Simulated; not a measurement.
**ESR parameters of MnSbSe2I**

What g values does MnSbSe2I have, along which axes, and how far do they hang on the level of theory?

Main program and level: unnamed code; DFT, PBE+U, plane-wave PAW, PAW set soft_2, collinear spin, scalar-relativistic.

### 1. Set-up

The structure is monoclinic, space group C2/m (No. 12). Conventional cell: a = 13.319 Å, b = 4.036 Å, c = 10.105 Å, α = 90.00°, β = 91.27°, γ = 90.00°. Nearest to I lie 2 Mn at 2.84 Å. Nearest to Sb lie 5 Se at 2.60 to 3.15 Å. Se has 3 Sb at 2.60 to 3.15 Å and 2 Mn at 2.78 Å nearest. Se has 2 Mn at 2.66 to 2.77 Å and 2 Sb at 2.73 Å nearest. Nearest to Mn lie 2 Se at 2.77 Å and 4 I at 2.84 Å. Nearest to Mn lie 6 Se at 2.66 to 2.78 Å. Farther neighbours and most contacts between anions are not listed.

The structure is an entry of the Crystallography Open Database.

The 2 Mn moments of the cell that is run start parallel. In a paramagnet exchange averages the ions' tensors into one line, which the cell's tensor stands for; it tells nothing where the spins pair up instead.

### 2. Parallel moments first

Parallel moments are the state that a strong field would give, and the simplest one in which the ions' g tensors add up.

Contents of input.yaml:

```yaml
crystal:
  lattice:
    - [6.6595, -2.01795, 0.0]
    - [6.6595, 2.01795, 0.0]
    - [-0.2239658708, 0.0, 10.1025177203]
  atoms:
    - { symbol: I, position: [0.63664, 0.63664, 0.9229] }
    - { symbol: I, position: [0.36336, 0.36336, 0.0771] }
    - { symbol: Sb, position: [0.70615, 0.70615, 0.31524] }
    - { symbol: Sb, position: [0.29385, 0.29385, 0.68476] }
    - { symbol: Se, position: [0.6389, 0.6389, 0.55477] }
    - { symbol: Se, position: [0.3611, 0.3611, 0.44523] }
    - { symbol: Se, position: [0.92558, 0.92558, 0.74199] }
    - { symbol: Se, position: [0.07442, 0.07442, 0.25801] }
    - { symbol: Mn, position: [0.0, 0.0, 0.0], spin: 5.0 }
    - { symbol: Mn, position: [0.0, 0.0, 0.5], spin: 5.0 }
magnetization:
  spin_polarized: true
kpoints:
  mp_grid: { grid: [5, 5, 2] }
scf:
  lower_state_search: "off"
  occupations: { method: fermi_dirac, width: 0.01 }
hamiltonian:
  xc: pbe
  hubbard: [{ species: Mn, l: d, u_eff: 4 }]
output:
  efg:
    contact_densities: true
    quadrupole_moments_barn: { I: -0.68822, Sb: -0.543, Mn: 0.33 }
  forces: true
  eigenstates:
    nscf_kmesh: { grid: [5, 5, 2] }
    top_band: c102
    magnetocrystalline_anisotropy:
      directions:
# [... lines on directions and stored grids left out ...]
```

Started as:

```console
> dft run input.yaml --threads 2 --pin off --max-ram 5120MiB --backend cpu --events-out ev --progress --plain --runs-dir out
```

Numbers of over 12 decimals in the logs are rounded to 6 here.

What it wrote:

```text
[...]
Sb, I: output.efg is read without spin–orbit coupling, which moves field gradients at and beside such atoms by some per cent and up to a factor of two; PAW files take it under magnetization.noncollinear and magnetization.spin_orbit
Engine: dft, x86_64-unknown-linux-gnu
Pseudopotentials: kind: paw
Pseudopotential: I, paw, valence charge 17, recommended cutoff 420 eV (normal), I.paw
Pseudopotential: Sb, paw, valence charge 15, recommended cutoff 420 eV (normal), Sb.paw
Pseudopotential: Se, paw, valence charge 16, recommended cutoff 420 eV (normal), Se.paw
Pseudopotential: Mn, paw, valence charge 15, recommended cutoff 420 eV (normal), Mn.paw
Functional definition: PBE
  parameter kappa = 0.804
  parameter beta = 0.066725
  exchange = pbe_x(kappa = kappa, mu = beta*pi^2/3)
  correlation = pbe_c(beta = beta)
Crystal: 10 atoms, lattice volume = 271.526 Å³
[...]
atom  10  Mn     0.00000000     0.00000000     0.00000000
  max |Σ_I F_I| component: 5.55e-17 eV/Å
--- PAW observables at the nuclei: V_zz in 10²¹ V/m², potentials from the cell's mean, atoms counted from 1 ---
  atom   1  I  V_zz =   -18.504185   η = 0.1179   by run symmetry: allowed   C_q = +307.9297 MHz
            electrostatic potential = -8889.668663 V   contact ρ = 1603930.450152 e/Å³   contact ρ_s (e/Å³): all electrons +2.457400, valence +2.458165
  atom   2  I  V_zz =   -18.504185   η = 0.1179   by run symmetry: allowed   C_q = +307.9297 MHz
            electrostatic potential = -8889.668663 V   contact ρ = 1603930.450152 e/Å³   contact ρ_s (e/Å³): all electrons +2.457400, valence +2.458165
[...]
--- Band table (eV; the first three rows and the last of 36) ---
[...]
Occupation matrices written to <dir>
Error: eigenstates: no magnetocrystalline anisotropy is made: a magnetisation across the run's, or on a Hubbard shell a current within its spins, of those that the spin–orbit coupling raises, lowers the energy: the state is no minimum against it. The table stands
[key lines of the parts left out:]
SCF converged after 16 iterations
Magnetization: 10.0000 μB (84.0000 up, 74.0000 down)
Free energy (F): -57670.706625 eV
Fermi energy:    8.963015 eV
```

Wall time 2.6 min (2 threads of Intel Xeon 6975P-C (Granite Rapids), shared host); peak memory 2 GiB.

The cell carries 10.00 μB, but the spin-orbit pass declined: the parallel state is no minimum against a turn of the moments, as in an antiferromagnet. The run is repeated with a compensated pattern of the same cell; there g counts the ions' own orbital moments, each along its spin, and leaves out the ligands' share.

### 3. The main run

One collinear run gives the spin density, also at the nuclei; a second pass then couples the two spin channels by spin-orbit coupling for several directions of the moment, which gives orbital moments and direction energies. U = 4 eV on Mn is meant to offset the tendency of semilocal functionals to spread the spin.

Changes to input.yaml since step 2:

```diff
@@ -15,3 +15,3 @@
     - { symbol: Mn, position: [0.0, 0.0, 0.0], spin: 5.0 }
-    - { symbol: Mn, position: [0.0, 0.0, 0.5], spin: 5.0 }
+    - { symbol: Mn, position: [0.0, 0.0, 0.5], spin: -5.0 }
 magnetization:
```

What it wrote:

```text
[...]
Crystal: 10 atoms, lattice volume = 271.526 Å³
Basis set: ecut = 420 eV, 5313 PW (Γ), exchange–correlation on 96×96×144 points (8 copies of the dense FFT grid, shifted against one another)
Bands: 101, of which v1, the nominal top of the filled ones, is band 79 counted from 1 (78 counted from 0)
Symmetry: 4 space group operations
[...]
k-points: 18 of 50
[...]
Starting moments: Σ|m| = 10 μB on 2 of 10 sites
Starting magnetic order: compensated ferrimagnet; no operation exchanges its spin sublattices
[...]
SCF iter   1: F=—  HF=-57696.557169 eV  |F-HF|=—  |Δ(HF+E_count)|=         —  Δρ=2.29e-1 (↑2.29e-1 ↓1.11e-1)  dr2=4.78e2  dr2_m=2.79e1  M=2.317 μB ∫|m|=3.699 μB  β_m=0.30  ethr=3.10e-3  ⟨swp⟩=6.0  Hψ=13500  notcnv=0  defer=119
[...]
SCF iter  13: F=-57670.727895 eV  HF=-57670.727895 eV  |F-HF|=1.66e-8  |Δ(HF+E_count)|=   1.31e-9  Δρ=1.32e-6 (↑1.16e-6 ↓1.32e-6)  dr2=2.02e-8  dr2_m=3.58e-10  M=0.000 μB ∫|m|=9.852 μB  ethr=6.33e-11  ⟨swp⟩=12.7  Hψ=22948  notcnv=0
SCF 1 converged in 13 iterations: F = -57670.727895 eV  dr2 = 2.02e-8
[...]
NSCF: frozen V_eff on 18 k-points
Magnetocrystalline anisotropy: 0 of 18 k-points coupled
Magnetocrystalline anisotropy: 18 of 18 k-points coupled
SCF converged after 13 iterations
Magnetization: 0.0000 μB (79.0000 up, 79.0000 down)
Absolute magnetization: 9.8552 μB (∫|ρ↑−ρ↓|, with the PAW one-centre terms)
[...]
Per-site moments (μB) at R_I (Å): [(0.028736, 1.170659), (0.028736, 1.170659), (-0.011247, 1.072259), (-0.011247, 1.072259), (-0.00444223, 1.072259), (-0.00444223, 1.072259), (-0.00233219, 1.096773), (-0.00233219, 1.096773), (4.521694, 1.142064), (-4.469655, 1.096773)]
Free energy (F): -57670.727895 eV
[...]
Internal energy: -57670.727895 eV  (E = F + TS)
E sigma→0 (E₀):  -57670.727895 eV
Fermi energy:    8.904326 eV
[...]
--- Forces (eV/Å), atoms counted from 1 ---
  atom   1  I      0.07446800     0.00000000    -0.03867814
  atom   2  I     -0.07446800    -0.00000000     0.03867814
  atom   3  Sb     0.34461406    -0.00000000    -0.14132575
  atom   4  Sb    -0.34461406     0.00000000     0.14132575
  atom   5  Se    -0.06082422     0.00000000     0.26407515
  atom   6  Se     0.06082422    -0.00000000    -0.26407515
  atom   7  Se     0.16941824    -0.00000000     0.12274300
  atom   8  Se    -0.16941824     0.00000000    -0.12274300
  atom   9  Mn    -0.00000000     0.00000000     0.00000000
  atom  10  Mn     0.00000000     0.00000000     0.00000000
  max |Σ_I F_I| component: 8.33e-17 eV/Å
[...]
atom   1  I  V_zz =   -18.587108   η = 0.1137   by run symmetry: allowed   C_q = +309.3097 MHz
[...]
atom   2  I  V_zz =   -18.587108   η = 0.1137   by run symmetry: allowed   C_q = +309.3097 MHz
[...]
atom   5  Se V_zz =   +20.954840   η = 0.2982   by run symmetry: allowed
[...]
atom   6  Se V_zz =   +20.954840   η = 0.2982   by run symmetry: allowed
[...]
atom   9  Mn V_zz =    +1.683766   η = 0.0702   by run symmetry: allowed   C_q = +13.4354 MHz
[...]
atom  10  Mn V_zz =    -2.515241   η = 0.2120   by run symmetry: allowed   C_q = -20.0700 MHz
[...]
--- Band table (eV; the first three rows and the last of 36) ---
[...]
Occupation matrices written to <dir>
```

The job ended after 2.6 min (2 threads; peak memory 1.7 GiB; 5.1 min of CPU time).

The moments cancel in the cell; S = 5/2 on each ion. Mn (atom 9) has 2 Se + 4 I at 2.77 to 2.84 Å round it and 4.52 μB in its sphere.

The spin-orbit pass by direction; the orbital moments are those of the ions, each taken along its own spin and added:

| direction | energy (meV) | orbital moment (μB) | on atom 9 (μB) |
| --- | --- | --- | --- |
| [1 0 0] | 0.0000 | 0.0188 | 0.0131 |
| [0 1 0] | 0.2063 | 0.0172 | 0.0119 |
| [0 0 1] | -0.7281 | 0.0227 | 0.0171 |
| [1 1 0] | 0.1018 | 0.0180 | 0.0125 |
| [1 0 1] | -0.4914 | 0.0229 | 0.0166 |
| [0 1 1] | -0.2623 | 0.0200 | 0.0145 |
| [1 1 1] | -0.2600 | 0.0210 | 0.0150 |

With g(n) = 2.0023 + L(n)/S, L and S summed over the cell's ions (S = 5), fitted to a symmetric tensor and averaged over the point group, the principal values are:

```
     g  axis x  axis y  axis z
2.0058    0.00    1.00    0.00
2.0059    0.92    0.00   -0.40
2.0070    0.40    0.00    0.92
```

The direction energies per ion, fitted to a tensor and divided by S(S − 1/2), give D = -0.697 cm⁻¹ (-20.9 GHz), E = -0.0745 cm⁻¹ (-2.23 GHz).

Contact couplings, A_iso = (4μ₀/3h) μB g_N μN ρ_s(0)/2S, with the ion's S:

```csv
atom,nucleus,atoms with this value,A_iso (MHz)
9,⁵⁵Mn,1,-87.0
10,⁵⁵Mn,1,-80.2
```

The ion's own value rests on core polarisation and comes out too small in this program at this level.

### 4. The ladder

No level is known beforehand to be right for these quantities, so the functional, U and numerical settings are varied. All functionals run on PAW datasets made for PBE.

Times are on 2 threads of Intel Xeon 6975P-C (Granite Rapids), shared host.

```
                                       run   mesh     time    moment (μB)      g₁      g₂      g₃  D (MHz)  A_iso ⁵⁵Mn (MHz)
                             PBE+U Mn 4 eV  5×5×2  2.6 min           5.00       -       -       -        -             -75.5
               PBE+U Mn 4 eV, antiparallel  5×5×2  2.6 min  4.52 (sphere)  2.0058  2.0059  2.0070   -20882             -87.0
                         PBE, antiparallel  5×5×2  2.7 min  4.30 (sphere)  2.0105  2.0105  2.0123   -27416             -90.4
                      r2SCAN, antiparallel  5×5×2  2.2 min  4.45 (sphere)  2.0067  2.0068  2.0081   -19112             -67.3
PBE+U Mn 4 eV, cutoff 750 eV, antiparallel  5×5×2  3.8 min  4.52 (sphere)  2.0057  2.0059  2.0070   -20870             -86.7
            PBEsol+U Mn 4 eV, antiparallel  5×5×2  2.6 min  4.52 (sphere)  2.0058  2.0059  2.0071   -21156             -92.4
```

### 5. A poor choice and what it does

One setting is now spoilt on purpose, to see whether the program objects and how far the results move.

Changes to input.yaml since step 3:

```diff
@@ -14,6 +14,4 @@
     - { symbol: Se, position: [0.07442, 0.07442, 0.25801] }
-    - { symbol: Mn, position: [0.0, 0.0, 0.0], spin: 5.0 }
-    - { symbol: Mn, position: [0.0, 0.0, 0.5], spin: -5.0 }
-magnetization:
-  spin_polarized: true
+    - { symbol: Mn, position: [0.0, 0.0, 0.0] }
+    - { symbol: Mn, position: [0.0, 0.0, 0.5] }
 kpoints:
```

What it wrote:

```text
Error: output.eigenstates.magnetocrystalline_anisotropy without magnetization.spin_polarized: true — the anisotropy couples the two spin channels of a collinear magnet, and this run has not two; drop magnetocrystalline_anisotropy, or run it on two channels (magnetization.spin_polarized: true, without noncollinear)
```

It took 0.02 s on 2 threads; peak memory 0.044 GiB.

The program refused the input. The fault: without spin polarisation there is no moment, so no g shift or coupling. The fix: switch spin polarisation on, with start moments on the magnetic atoms.

### 6. Results

```
spin                 : S = 5/2 on Mn (as for Mn²⁺ high-spin d⁵), 2 Se + 4 I at 2.77 to 2.84 Å
g                    : 2.0058, 2.0059, 2.0070
D                    : -0.697 cm⁻¹ (-20.9 GHz)
E                    : -0.0745 cm⁻¹ (-2.23 GHz)
A_iso on Mn, atom 9  : -87.0 MHz (⁵⁵Mn)
A_iso on Mn, atom 10 : -80.2 MHz (⁵⁵Mn)
```

What this shows: As a paramagnet of local spins, MnSbSe2I has S = 5/2 on each ion and g = 2.0058, 2.0059, 2.0070, with D = -0.697 cm⁻¹ (-20.9 GHz) (PBE+U Mn 4 eV); the run puts the contact coupling on Mn at -87 MHz. The shift from the free-electron value is small, as for a half-filled shell without orbital momentum. D < 0: the spin prefers the main axis. The mean g shift is +0.009 at U = 0 eV and +0.004 at U = 4 eV. The run with cutoff 750 eV moves g by less than 0.0001. Over the levels the principal g values move by up to 0.0053. Over the levels whose D holds up it spans -0.914 cm⁻¹ (-27.4 GHz) to -0.638 cm⁻¹ (-19.1 GHz). The ion's coupling is -75 MHz with parallel and -87 MHz with antiparallel moments. The difference is the field sent by the neighbours, and the disordered paramagnet lies between. Orbital moments are counted in the atomic spheres alone. The contact coupling of a d ion comes from core polarisation, which the runs underestimate, at times by more than half, by the functional and perhaps by the program's treatment of the core; the orbital part of the hyperfine coupling isn't included. Contact couplings are scalar-relativistic, without spin-orbit terms, which matters on the heavy nuclei. In a concentrated magnet the direction energies also hold anisotropic exchange.

[Logs are printed without paths, hosts, clocks, repeated set-up lines and the standing remarks that a program may print on its own settings, such as how far it seeks lower states.]

[Hosts, paths, dates, database ids (printed as entryN), source tags and the programs' standing remarks are cut or masked in the printed files.]

[A later check with an all-electron program, on Mn²⁺ in one crystal, gave about the same coupling, so for Mn the shortfall against experiment is probably not the program's treatment of the core; other ions were not checked so.]
